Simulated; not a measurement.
# SiC (P6_3mc): I_C, q = −1

How does the lattice of SiC (P6_3mc) respond to I_C at charge −1, and which states lie at the filling edge? The model is a cell of 108 host atoms with 1 C taken out and 1 I put in.

Method: plane-wave PAW DFT, r2SCAN; relaxation and single points of a defect supercell at fixed charge in a uniform background.

## Step 1: The starting structure

The cell holds 108 atoms: 54 Si, 53 C and 1 I. Cell: a = 9.236 Å, b = 9.236 Å, c = 15.108 Å, α = 90.0°, β = 90.0°, γ = 120.0°. It derives from SiC (space group P6_3mc). Nearest the centre at fractional (0.556, 0.444, 0.542): I59 at 0.00 Å, Si89 at 1.89 Å, Si53 at 1.89 Å, Si101 at 1.89 Å, Si51 at 1.89 Å, C23 at 3.08 Å, C47 at 3.08 Å, C11 at 3.08 Å. The cell carries charge −1.

Screening for the image-charge correction: ε∞ = (7.09, 7.09, 7.35), ε0 = (10.43, 10.43, 10.95), computed on the host (DFPT, PBEsol, on the r2SCAN cell), and a cell off the functional's own equilibrium shifts the ionic part.

The cell's shortest repeat is 9.2 Å.

The run is spin-polarised, with the moment locked to 2 μB.

## Step 2: Relaxation, r2SCAN

Random displacements of about 0.05 Å break the site symmetry at the start, so that the relaxation can reach a distorted minimum if there is one. Forces are taken at one point at (¼, ¼, ¼). The cell holds 1 electron more than the neutral one, with a uniform background that keeps it neutral on the whole. The moment is locked at 2 μB to get this spin state; other moments, where tried, are runs of their own.

qm1_M2.relax/input.yaml reads:

```yaml
crystal:
  lattice:
    - [9.23599493, 0.0, 0.0]
    - [-4.61799746, 7.99860624, 0.0]
    - [0.0, 0.0, 15.1078644]
  atoms:
    - { symbol: Si, position: [0.11111111, 0.22222222, 0.8329854] }
    - { symbol: Si, position: [0.22222222, 0.11111111, 0.3329854] }
    - { symbol: Si, position: [0.22222222, 0.11111111, 0.66650102] }
[... 1 atom line left out ...]
    - { symbol: Si, position: [0.0, 0.0, 0.49972248] }
[... 3 atom lines left out ...]
    - { symbol: C, position: [0.11111111, 0.22222222, 0.70799668] }
[... 1 atom line left out ...]
    - { symbol: C, position: [0.22222222, 0.11111111, 0.54152848] }
[... 2 atom lines left out ...]
    - { symbol: Si, position: [0.22222222, 0.44444444, 0.3329854] }
    - { symbol: Si, position: [0.22222222, 0.44444444, 0.66650102] }
[... 1 atom line left out ...]
    - { symbol: Si, position: [0.0, 0.33333333, 0.49972248] }
[... 5 atom lines left out ...]
    - { symbol: C, position: [0.22222222, 0.44444444, 0.54152848] }
[... 5 atom lines left out ...]
    - { symbol: Si, position: [0.0, 0.66666667, 0.49972248] }
[... 2 atom lines left out ...]
    - { symbol: C, position: [0.0, 0.66666667, 0.37436694] }
[... 4 atom lines left out ...]
    - { symbol: Si, position: [0.44444444, 0.22222222, 0.8329854] }
    - { symbol: Si, position: [0.55555556, 0.11111111, 0.3329854] }
    - { symbol: Si, position: [0.55555556, 0.11111111, 0.66650102] }
[... 1 atom line left out ...]
    - { symbol: Si, position: [0.33333333, 0.0, 0.49972248] }
[... 2 atom lines left out ...]
    - { symbol: C, position: [0.33333333, 0.0, 0.37436694] }
    - { symbol: C, position: [0.44444444, 0.22222222, 0.70799668] }
[... 1 atom line left out ...]
    - { symbol: C, position: [0.55555556, 0.11111111, 0.54152848] }
[... 1 atom line left out ...]
    - { symbol: Si, position: [0.44444444, 0.55555556, 0.8329854] }
    - { symbol: Si, position: [0.55555556, 0.44444444, 0.3329854] }
    - { symbol: Si, position: [0.55555556, 0.44444444, 0.66650102] }
[... 1 atom line left out ...]
    - { symbol: Si, position: [0.33333333, 0.33333333, 0.49972248] }
[... 2 atom lines left out ...]
    - { symbol: C, position: [0.33333333, 0.33333333, 0.37436694] }
    - { symbol: C, position: [0.44444444, 0.55555556, 0.70799668] }
[... 1 atom line left out ...]
    - { symbol: I, position: [0.55555556, 0.44444444, 0.54152848] }
[... 2 atom lines left out ...]
    - { symbol: Si, position: [0.55555556, 0.77777778, 0.3329854] }
    - { symbol: Si, position: [0.55555556, 0.77777778, 0.66650102] }
[... 1 atom line left out ...]
    - { symbol: Si, position: [0.33333333, 0.66666667, 0.49972248] }
[... 2 atom lines left out ...]
    - { symbol: C, position: [0.33333333, 0.66666667, 0.37436694] }
[... 2 atom lines left out ...]
    - { symbol: C, position: [0.55555556, 0.77777778, 0.54152848] }
[... 5 atom lines left out ...]
    - { symbol: Si, position: [0.66666667, 0.0, 0.49972248] }
[... 3 atom lines left out ...]
    - { symbol: C, position: [0.77777778, 0.22222222, 0.70799668] }
[... 3 atom lines left out ...]
    - { symbol: Si, position: [0.77777778, 0.55555556, 0.8329854] }
    - { symbol: Si, position: [0.88888889, 0.44444444, 0.3329854] }
    - { symbol: Si, position: [0.88888889, 0.44444444, 0.66650102] }
[... 1 atom line left out ...]
    - { symbol: Si, position: [0.66666667, 0.33333333, 0.49972248] }
[... 2 atom lines left out ...]
    - { symbol: C, position: [0.66666667, 0.33333333, 0.37436694] }
    - { symbol: C, position: [0.77777778, 0.55555556, 0.70799668] }
[... 1 atom line left out ...]
    - { symbol: C, position: [0.88888889, 0.44444444, 0.54152848] }
[... 2 atom lines left out ...]
    - { symbol: Si, position: [0.88888889, 0.77777778, 0.3329854] }
    - { symbol: Si, position: [0.88888889, 0.77777778, 0.66650102] }
[... 1 atom line left out ...]
    - { symbol: Si, position: [0.66666667, 0.66666667, 0.49972248] }
[... 2 atom lines left out ...]
    - { symbol: C, position: [0.66666667, 0.66666667, 0.37436694] }
    - { symbol: C, position: [0.77777778, 0.88888889, 0.70799668] }
[... 1 atom line left out ...]
    - { symbol: C, position: [0.88888889, 0.77777778, 0.54152848] }
    - { symbol: C, position: [0.77777778, 0.88888889, 0.04152848] }
  host:
    repeats: [3, 3, 1]
    atoms:
      - { symbol: Si, position: [0.33333333, 0.66666667, 0.8329854] }
      - { symbol: Si, position: [0.66666667, 0.33333333, 0.3329854] }
      # ... 10 more atoms of the perfect host
total_charge: -1
basis:
  ecutwfc: 500
  xc_grid: 2
hamiltonian:
  xc: r2scan
  pseudopotentials: { kind: paw, paw: { folder: soft_1 } }
kpoints:
  mp_grid: { grid: [1, 1, 1], shift: [0.25, 0.25, 0.25] }
magnetization:
  spin_polarized: true
  initial_magnetization: 2
  spin_locking: { lock_magnetization: hard }
scf:
  occupations: { method: fixed }
  max_iter: 60
output:
  forces: true
  charged_corrections:
    epsilon: [7.09, 7.09, 7.35]
    static_epsilon: [10.43, 10.43, 10.95]
    defect_position: [0.555556, 0.444444, 0.541528]
relax:
  f_tol: 0.02
  max_steps: 80
  random_displacement: { amplitude: 0.05, seed: 9515 }
checkpoint:
  write: "../qm1_M2.relax.run"
  compress: false
  write_wavefunctions: true
  write_every: 100000
```

Command:

```sh
$ dft run input.yaml --threads 4 --pin off --max-ram 15073MiB --backend cpu --events-out ev --progress --plain --runs-dir out
```

Numbers of over 12 decimals in the logs are rounded to 6 here.

What it wrote:

```text
[... repeated set-up lines and file paths are left out, and long positions are rounded to six places ...]
Warning: This run holds its total moment fixed (magnetization.spin_locking.lock_magnetization: hard) and mixes its density by anderson or broyden (scf.mixing.algorithm, typed or taken by auto). [...]
Engine: dft, x86_64-unknown-linux-gnu
Pseudopotentials: kind: paw
Pseudopotential: Si, paw, valence charge 4, recommended cutoff 500 eV (meta_gga), soft_1/Si.paw
Pseudopotential: C, paw, valence charge 4, recommended cutoff 500 eV (meta_gga), soft_1/C.paw
Pseudopotential: I, paw, valence charge 17, recommended cutoff 500 eV (meta_gga), soft_1/I.paw
Functional definition: r2SCAN
  parameter k0 = 0.174
  parameter k1 = 0.065
  parameter a1 = 4.9479
  exchange = r2scan_x(k0 = k0, k1 = k1, a1 = a1)
  correlation = r2scan_c
Crystal: 108 atoms, lattice volume = 1116.095 Å³
Basis set: ecut = 500 eV, 28399 PW (Γ), exchange–correlation on 144×144×240 points (8 copies of the dense FFT grid, shifted against one another)
Bands: 332, of which v1, the nominal top of the filled ones, is band 223 counted from 1 (222 counted from 0)
Symmetry: 1 space group operations
k-points: 1
Non-local potential: Si, projectors of the file, l = 0: 2, l = 1: 2, l = 2: 1
Non-local potential: C, projectors of the file, l = 0: 2, l = 1: 2, l = 2: 1
Non-local potential: I, projectors of the file, l = 0: 2, l = 1: 2, l = 2: 2, l = 3: 1
PAW form: soft (Blöchl's): semilocal exchange-correlation on the pseudo side does not see the compensation charge
PAW frozen core: Si, regenerated for the run's functional (the file was generated under x = pbe(κ = 0.804, μ = 0.219515), c = pbe(β = 0.066725))
PAW frozen core: C, regenerated for the run's functional (the file was generated under x = pbe(κ = 0.804, μ = 0.219515), c = pbe(β = 0.066725))
PAW frozen core: I, regenerated for the run's functional (the file was generated under x = pbe(κ = 0.804, μ = 0.219515), c = pbe(β = 0.066725))
PAW one-centre angular grid: Si, 302 points (default); XC on 160 Gauss nodes
PAW one-centre angular grid: C, 302 points (default); XC on 219 of its mesh's 2255 points in the sphere
PAW one-centre angular grid: I, 590 points (default); XC on 160 Gauss nodes
Initial density: superposition of atomic densities (chi_scale 0.1, normalization cell, long waves kept (reshape's long-wave potential 0.41 eV rms))
Starting moments: Σ|m| = 2 μB on 108 of 108 sites
Initial wavefunctions: pseudopotential atomic-orbital guess
Functional: x = r2scan, c = r2scan; τ floored in thin density (d = 2e-4 eV/Å³)
SCF iter   1: F=—  HF=-55444.859218 eV  |F-HF|=—  |Δ(HF+E_count)|=         —  Δρ=7.24e-2 (↑7.14e-2 ↓7.24e-2)  dr2=3.43e2  dr2_τ=7.44e0  dr2_m=1.27e-2  M=2.000 μB ∫|m|=2.001 μB  β_m=1.20  ethr=3.10e-3  ⟨swp⟩=5.5  Hψ=2263  notcnv=0  defer=210
preconditioner: auto → Resta (q_TF=auto, 2.342 Å⁻¹)  ε∞=3.8  [insulator: Δε(μ)=0.044 eV  Ē_g=13.780 eV  n_scr=244 (ndim 8)  ℏωp=23.2 eV  f_vac=0.000  ε∞_Penn≈3.8]
spin=Collinear: Resta preconditioning applied to the charge; magnetization (m = ρ↑ − ρ↓) channel mixes plain (no charge-response kernel on spin).
SCF iter   2: F=—  HF=-55381.798349 eV  |F-HF|=—  |Δ(HF+E_count)|=    6.31e1  Δρ=4.20e-2 (↑4.19e-2 ↓4.20e-2)  dr2=9.98e1  dr2_τ=3.89e-1  dr2_m=2.72e-2  M=2.000 μB ∫|m|=2.076 μB  β_m=1.20  ethr=3.10e-3  ⟨swp⟩=5.0  Hψ=1153  notcnv=0  defer=212  κ⁻¹=1.0e0(r=1)
SCF iter   3: F=—  HF=-55363.483709 eV  |F-HF|=—  |Δ(HF+E_count)|=    1.83e1  Δρ=1.80e-2 (↑1.80e-2 ↓1.79e-2)  dr2=1.25e1  dr2_τ=3.97e-2  dr2_m=7.77e-3  M=2.000 μB ∫|m|=2.305 μB  β_m=1.20  ethr=3.10e-3  ⟨swp⟩=6.5  Hψ=1170  notcnv=0  defer=212  κ⁻¹=9.1e-2(r=2)
SCF iter   4: F=—  HF=-55363.961306 eV  |F-HF|=—  |Δ(HF+E_count)|=   4.78e-1  Δρ=1.08e-2 (↑1.08e-2 ↓1.08e-2)  dr2=3.31e0  dr2_τ=1.50e-2  dr2_m=1.03e-3  M=2.000 μB ∫|m|=2.202 μB  β_m=1.20  ethr=2.81e-3  ⟨swp⟩=3.5  Hψ=1130  notcnv=0  defer=213  κ⁻¹=6.8e-3(r=3)
SCF iter   5: F=—  HF=-55364.471707 eV  |F-HF|=—  |Δ(HF+E_count)|=   5.10e-1  Δρ=3.92e-3 (↑3.92e-3 ↓3.88e-3)  dr2=5.69e-1  dr2_τ=2.91e-3  dr2_m=2.40e-3  M=2.000 μB ∫|m|=2.176 μB  β_m=1.20  ethr=7.43e-4  ⟨swp⟩=5.0  Hψ=920  notcnv=0  defer=213  κ⁻¹=6.5e-4(r=4)
SCF iter   6: F=—  HF=-55364.532855 eV  |F-HF|=—  |Δ(HF+E_count)|=   6.11e-2  Δρ=1.61e-3 (↑1.61e-3 ↓1.58e-3)  dr2=8.31e-2  dr2_τ=6.75e-4  dr2_m=2.36e-3  M=2.000 μB ∫|m|=2.227 μB  β_m=1.20  ethr=1.28e-4  ⟨swp⟩=6.5  Hψ=1143  notcnv=0  defer=214  κ⁻¹=3.0e-4(r=5)
SCF iter   7: F=—  HF=-55364.547456 eV  |F-HF|=—  |Δ(HF+E_count)|=   1.46e-2  Δρ=5.42e-4 (↑5.30e-4 ↓5.42e-4)  dr2=1.01e-2  dr2_τ=6.03e-5  dr2_m=1.13e-4  M=2.000 μB ∫|m|=2.185 μB  β_m=1.20  ethr=1.86e-5  ⟨swp⟩=5.5  Hψ=907  notcnv=0  defer=214  κ⁻¹=4.6e-5(r=6)
SCF iter   8: F=—  HF=-55364.548762 eV  |F-HF|=—  |Δ(HF+E_count)|=   1.31e-3  Δρ=3.62e-4 (↑3.62e-4 ↓3.61e-4)  dr2=3.51e-3  dr2_τ=2.46e-5  dr2_m=1.68e-5  M=2.000 μB ∫|m|=2.178 μB  β_m=1.20  ethr=2.27e-6  ⟨swp⟩=5.0  Hψ=911  notcnv=0  defer=214  κ⁻¹=1.1e-5(r=7)
SCF iter   9: F=—  HF=-55364.549265 eV  |F-HF|=—  |Δ(HF+E_count)|=   5.03e-4  Δρ=1.40e-4 (↑1.39e-4 ↓1.40e-4)  dr2=6.98e-4  dr2_τ=3.28e-6  dr2_m=4.64e-6  M=2.000 μB ∫|m|=2.182 μB  β_m=1.20  ethr=7.86e-7  ⟨swp⟩=3.0  Hψ=1115  notcnv=0  defer=214  κ⁻¹=1.2e-6(r=8)
SCF iter  10: F=—  HF=-55364.549471 eV  |F-HF|=—  |Δ(HF+E_count)|=   2.06e-4  Δρ=4.98e-5 (↑4.79e-5 ↓4.98e-5)  dr2=8.26e-5  dr2_τ=5.00e-7  dr2_m=2.72e-6  M=2.000 μB ∫|m|=2.183 μB  β_m=1.20  ethr=1.57e-7  ⟨swp⟩=3.0  Hψ=894  notcnv=0  defer=214  κ⁻¹=1.3e-6(r=8)
SCF iter  11: F=—  HF=-55364.549513 eV  |F-HF|=—  |Δ(HF+E_count)|=   4.23e-5  Δρ=1.67e-5 (↑1.67e-5 ↓1.65e-5)  dr2=9.70e-6  dr2_τ=4.89e-8  dr2_m=2.07e-7  M=2.000 μB ∫|m|=2.181 μB  β_m=1.20  ethr=2.24e-9  ⟨swp⟩=5.0  Hψ=2274  notcnv=0  κ⁻¹=1.2e-6(r=8)
SCF iter  12: F=-55364.549512 eV  HF=-55364.549513 eV  |F-HF|=8.81e-7  |Δ(HF+E_count)|=   5.79e-7  Δρ=1.01e-5 (↑1.01e-5 ↓1.00e-5)  dr2=3.27e-6  dr2_τ=1.49e-8  dr2_m=1.55e-8  M=2.000 μB ∫|m|=2.181 μB  ethr=2.17e-9  ⟨swp⟩=5.0  Hψ=1994  notcnv=0
SCF 1 converged in 12 iterations: F = -55364.549512 eV  dr2 = 3.27e-6
  greatest PAW one-centre occupation: 1.000 electrons in one spin orbital (limit 2), on the I atom at site 58 (counted from 0), in its partial waves of l = 2
relax step   1: F+E_penalty+E_count = -55364.54951168 eV  Δ(F+E_penalty+E_count) = +0.000e0 eV  max|allowed force component| = 2.821e1 eV/Å  Δτ_max = 0.0000 Å  (12 SCF iters, dr2 threshold 1.00e-5 eV, accepted)
[... the SCF cycles and remarks between the steps are left out from here to the last step ...]
[...]
SCF iter   3: F=—  HF=-55389.057072 eV  |F-HF|=—  |Δ(HF+E_count)|=   1.72e-5  Δρ=3.17e-5 (↑2.74e-5 ↓3.17e-5)  dr2=4.24e-5  dr2_τ=6.73e-8  dr2_m=2.71e-7  M=2.000 μB ∫|m|=3.004 μB  β_m=1.20  ethr=4.28e-8  ⟨swp⟩=2.5  Hψ=902  notcnv=0  defer=214  κ⁻¹=2.2e-1(r=2)
SCF iter   4: F=—  HF=-55389.056571 eV  |F-HF|=—  |Δ(HF+E_count)|=   5.01e-4  Δρ=1.55e-5 (↑1.32e-5 ↓1.55e-5)  dr2=1.01e-5  dr2_τ=2.14e-8  dr2_m=2.78e-7  M=2.000 μB ∫|m|=3.004 μB  β_m=1.20  ethr=9.51e-9  ⟨swp⟩=2.5  Hψ=902  notcnv=0  defer=214  κ⁻¹=2.6e-2(r=3)
SCF iter   5: F=—  HF=-55389.056574 eV  |F-HF|=—  |Δ(HF+E_count)|=   2.49e-6  Δρ=8.18e-6 (↑7.80e-6 ↓8.18e-6)  dr2=2.72e-6  dr2_τ=5.79e-9  dr2_m=1.45e-8  M=2.000 μB ∫|m|=3.005 μB  β_m=1.20  ethr=2.25e-9  ⟨swp⟩=3.0  Hψ=894  notcnv=0  defer=214  κ⁻¹=1.0e-2(r=4)
SCF iter   6: F=—  HF=-55389.056574 eV  |F-HF|=—  |Δ(HF+E_count)|=   2.60e-7  Δρ=3.56e-6 (↑3.50e-6 ↓3.56e-6)  dr2=4.25e-7  dr2_τ=1.44e-9  dr2_m=9.43e-9  M=2.000 μB ∫|m|=3.004 μB  β_m=1.20  ethr=6.10e-10  ⟨swp⟩=3.0  Hψ=893  notcnv=0  defer=214  κ⁻¹=7.1e-4(r=5)
SCF iter   7: F=—  HF=-55389.056574 eV  |F-HF|=—  |Δ(HF+E_count)|=   1.03e-7  Δρ=1.97e-6 (↑1.94e-6 ↓1.97e-6)  dr2=1.07e-7  dr2_τ=3.68e-10  dr2_m=1.12e-9  M=2.000 μB ∫|m|=3.004 μB  β_m=1.20  ethr=9.54e-11  ⟨swp⟩=2.5  Hψ=892  notcnv=0  defer=214  κ⁻¹=2.9e-4(r=6)
SCF iter   8: F=-55389.056574 eV  HF=-55389.056574 eV  |F-HF|=2.39e-9  |Δ(HF+E_count)|=   2.90e-8  Δρ=7.18e-7 (↑7.04e-7 ↓7.18e-7)  dr2=1.66e-8  dr2_τ=7.28e-11  dr2_m=3.82e-10  M=2.000 μB ∫|m|=3.004 μB  ethr=2.24e-11  ⟨swp⟩=4.0  Hψ=1681  notcnv=0
SCF 16 converged in 8 iterations: F = -55389.056574 eV  dr2 = 1.66e-8
relax step  16: F+E_penalty+E_count = -55389.05657420 eV  Δ(F+E_penalty+E_count) = -1.721e-4 eV  max|allowed force component| = 9.081e-3 eV/Å  Δτ_max = 0.0057 Å  (8 SCF iters, accepted)
NSCF: frozen V_eff on 1 k-points
the band table was solved once a step of the walk had ended and its energy, with any forces and stress, was formed, with the checks that follow a solve (3450 applications of the Hamiltonian). They found nothing against the state; [...]
iter 1 solved again at ethr=3.73e-12 eV; its pass at ethr=3.10e-3 eV (dr2=1.66e-8 eV) is discarded
SCF iter   1: F=—  HF=-55389.056574 eV  |F-HF|=—  |Δ(HF+E_count)|=         —  Δρ=7.18e-7 (↑7.04e-7 ↓7.18e-7)  dr2=1.67e-8  dr2_τ=7.28e-11  dr2_m=3.81e-10  M=2.000 μB ∫|m|=3.004 μB  β_m=1.20  ethr=3.73e-12  ⟨swp⟩=1.0  Hψ=1844  notcnv=0
SCF iter   2: F=-55389.056574 eV  HF=-55389.056574 eV  |F-HF|=2.16e-9  |Δ(HF+E_count)|=   3.08e-9  Δρ=5.17e-7 (↑5.17e-7 ↓5.11e-7)  dr2=8.82e-9  dr2_τ=3.45e-11  dr2_m=4.21e-11  M=2.000 μB ∫|m|=3.004 μB  ethr=3.73e-12  ⟨swp⟩=3.0  Hψ=1121  notcnv=0
SCF 17 converged in 2 iterations: F = -55389.056574 eV  dr2 = 8.82e-9
NSCF: frozen V_eff on 1 k-points
the band table was solved once a step of the walk had ended and its energy, with any forces and stress, was formed, with the checks that follow a solve (2155 applications of the Hamiltonian). They found nothing against the state; [...]
SCF converged after 2 iterations
Stability not checked: this state was not tested for a lower state beside it, because the mixer in use, unlike msr1, does not test its closes by its own steps (another_mixer; see scf.mixing.algorithm and scf.lower_state_search)
Magnetization: 2.0000 μB (224.0000 up, 222.0000 down)
Absolute magnetization: 3.0119 μB (∫|ρ↑−ρ↓|, with the PAW one-centre terms)
Spin contamination: 0.3442 ħ² per cell (⟨S²⟩ above its minimum at these occupations)
Per-site moments (μB) at R_I (Å): [(0.00043343, 0.774394), (0.00465047, 0.766607), (0.00226033, 0.773901), [... 105 left out ...]
Free energy (F): -55389.056574 eV
Harris-Foulkes:  -55389.056574 eV  (|F-HF|=2.16e-9)
Internal energy: -55389.056574 eV  (E = F + TS)
E sigma→0 (E₀):  -55389.056574 eV
Fermi energy:    12.478606 (↑ 12.478606, ↓ 11.629476) eV
--- Per-component energies (eV) ---
  E_band       = 1129.523758
  E_kinetic    = 7341.930177
  E_local      = -7260.471041  (includes V_loc(G=0)·N_el)
  E_nonlocal   = 2483.527409
  E_hartree    = 2779.285738
  E_xc         = -5557.976710
  E_vxc        = -6454.527716  (∫ρ·V_xc dr)
  E_paw        = -38181.397423  (= ΣΔE_a)
  E_vpaw       = -841.351418  (= ΣTr[D̂ρ^β])
  E_aug_tail   = 0.000158  (compensation charges beyond the density's cutoff)
  E_vtau       = 301.844497  (kinetic-family band-sum trace: ∫τ·v_τ [+ j·A + Jᵃ·Aᵃ] dr)
  E_ewald      = -16988.587570
  E_core_change = -5.367313  (= ΣΔE_core)
  E_smearing   = -0.000000  (= −TS)
  E_closure    = 0.000000  (closes the sum)
  E_deformation_potential = -18.384194  (in the stress; not in F)
  Σ components = -55389.056574   (vs F -55389.056574, Δ=0.00e0)
--- Forces (eV/Å), atoms counted from 1 ---
  atom   1  Si     0.00105181    -0.00104000    -0.00039567
  atom   2  Si     0.00001623     0.00048425    -0.00200331
  [... 8 atoms left out ...]
  atom  11  C      0.00261198     0.00206473    -0.00134900
  [... 11 atoms left out ...]
  atom  23  C      0.00155981     0.00054624    -0.00048628
  [... 23 atoms left out ...]
  atom  47  C     -0.00137332     0.00146111    -0.00169443
  [... 3 atoms left out ...]
  atom  51  Si     0.00273281    -0.00000683     0.00242868
  [... 1 atom left out ...]
  atom  53  Si     0.00489525     0.00211245     0.00117421
  [... 5 atoms left out ...]
  atom  59  I     -0.00106645    -0.00258322    -0.00928244
  [... 11 atoms left out ...]
  atom  71  C      0.00093946     0.00082490    -0.00043282
  [... 17 atoms left out ...]
  atom  89  Si     0.00253695     0.00098604     0.00481106
  [... 11 atoms left out ...]
  atom 101  Si     0.00355019     0.00007810     0.00270191
  [... 5 atoms left out ...]
  atom 107  C     -0.00099959    -0.00080224     0.00006526
  [... 1 atom left out ...]
  max |Σ_I F_I| component: 1.96e-2 eV/Å
--- Charged-cell corrections in eV (Makov–Payne, q = -1.000 e, ε = [10.430, 10.430, 10.950]) ---
  F (periodic)     = -55389.056574  (uncorrected; the corrections below are reported, never added to it)
  E_corr1          = +0.166523  (monopole, q²α_M/2ε̄L, of the cell on which ε is isotropic)
  F Makov-Payne    = -55388.890051  (F + E_corr1; no measured alignment; for a localised charge, not one spread in a band: unchecked)
  no potential alignment in this run, which stands beside a crystal: run the host's input off dft write-host-input, and read the two finished runs by dft place-levels (neither reads a slab, a wire or a sheet, whose cell leaves a vacuum)
--- Band table (eV) ---
  k-point 0 ↑: bands = ["-37.1993", "-37.1840", "-37.1577", "-37.1382", [... 324 left out ...] "18.4235", "18.4553", "18.4756", "18.5141"]
  k-point 0 ↓: bands = ["-37.1957", "-37.1813", "-37.1502", "-37.1307", [... 324 left out ...] "18.4573", "18.4863", "18.5043", "18.5472"]
--- Relaxed structure (16 steps of the walk, 15 accepted, 0 SCFs on fresh bases) ---
  F+E_penalty+E_count = -55389.05657420 eV   max|allowed force component| = 9.081e-3 eV/Å
  atoms:
    - { symbol: Si, position: [0.113343, 0.222590, 0.833906] }
    - { symbol: Si, position: [0.218773, 0.108703, 0.328946] }
    [... 8 atoms left out ...]
    - { symbol: C, position: [0.218306, 0.104141, 0.543890] }
    [... 11 atoms left out ...]
    - { symbol: C, position: [0.217276, 0.447980, 0.543285] }
    [... 23 atoms left out ...]
    - { symbol: C, position: [0.549716, 0.104706, 0.544072] }
    [... 3 atoms left out ...]
    - { symbol: Si, position: [0.556753, 0.445175, 0.707968] }
    [... 1 atom left out ...]
    - { symbol: Si, position: [0.254980, 0.295594, 0.485331] }
    [... 5 atoms left out ...]
    - { symbol: I, position: [0.548230, 0.436012, 0.543346] }
    [... 11 atoms left out ...]
    - { symbol: C, position: [0.554945, 0.783055, 0.541632] }
    [... 17 atoms left out ...]
    - { symbol: Si, position: [0.703616, 0.296502, 0.485478] }
    [... 11 atoms left out ...]
    - { symbol: Si, position: [0.692504, 0.719295, 0.489726] }
    [... 5 atoms left out ...]
    - { symbol: C, position: [0.894264, 0.783116, 0.542247] }
    [... 1 atom left out ...]
```

Run time: 8 min. Hardware: 4 threads of Intel Xeon 6975P-C (Granite Rapids), shared host; peak memory 5.5 GiB; 31 min of CPU time.

(Part 1 of 2 ends here.)

[Logs are printed without paths, hosts, clocks, repeated set-up lines and the standing remarks that a program may print on its own settings, such as how far it seeks lower states.]

[Hosts, paths, dates, database ids (printed as entryN), source tags and the programs' standing remarks are cut or masked in the printed files.]

[A defect's name tells the site on which it was built; relaxed atoms can leave that site.]

[For some hosts the program warned that the k-mesh of the response run may be too coarse for force constants and the static dielectric constant; such warnings are not shown here.]
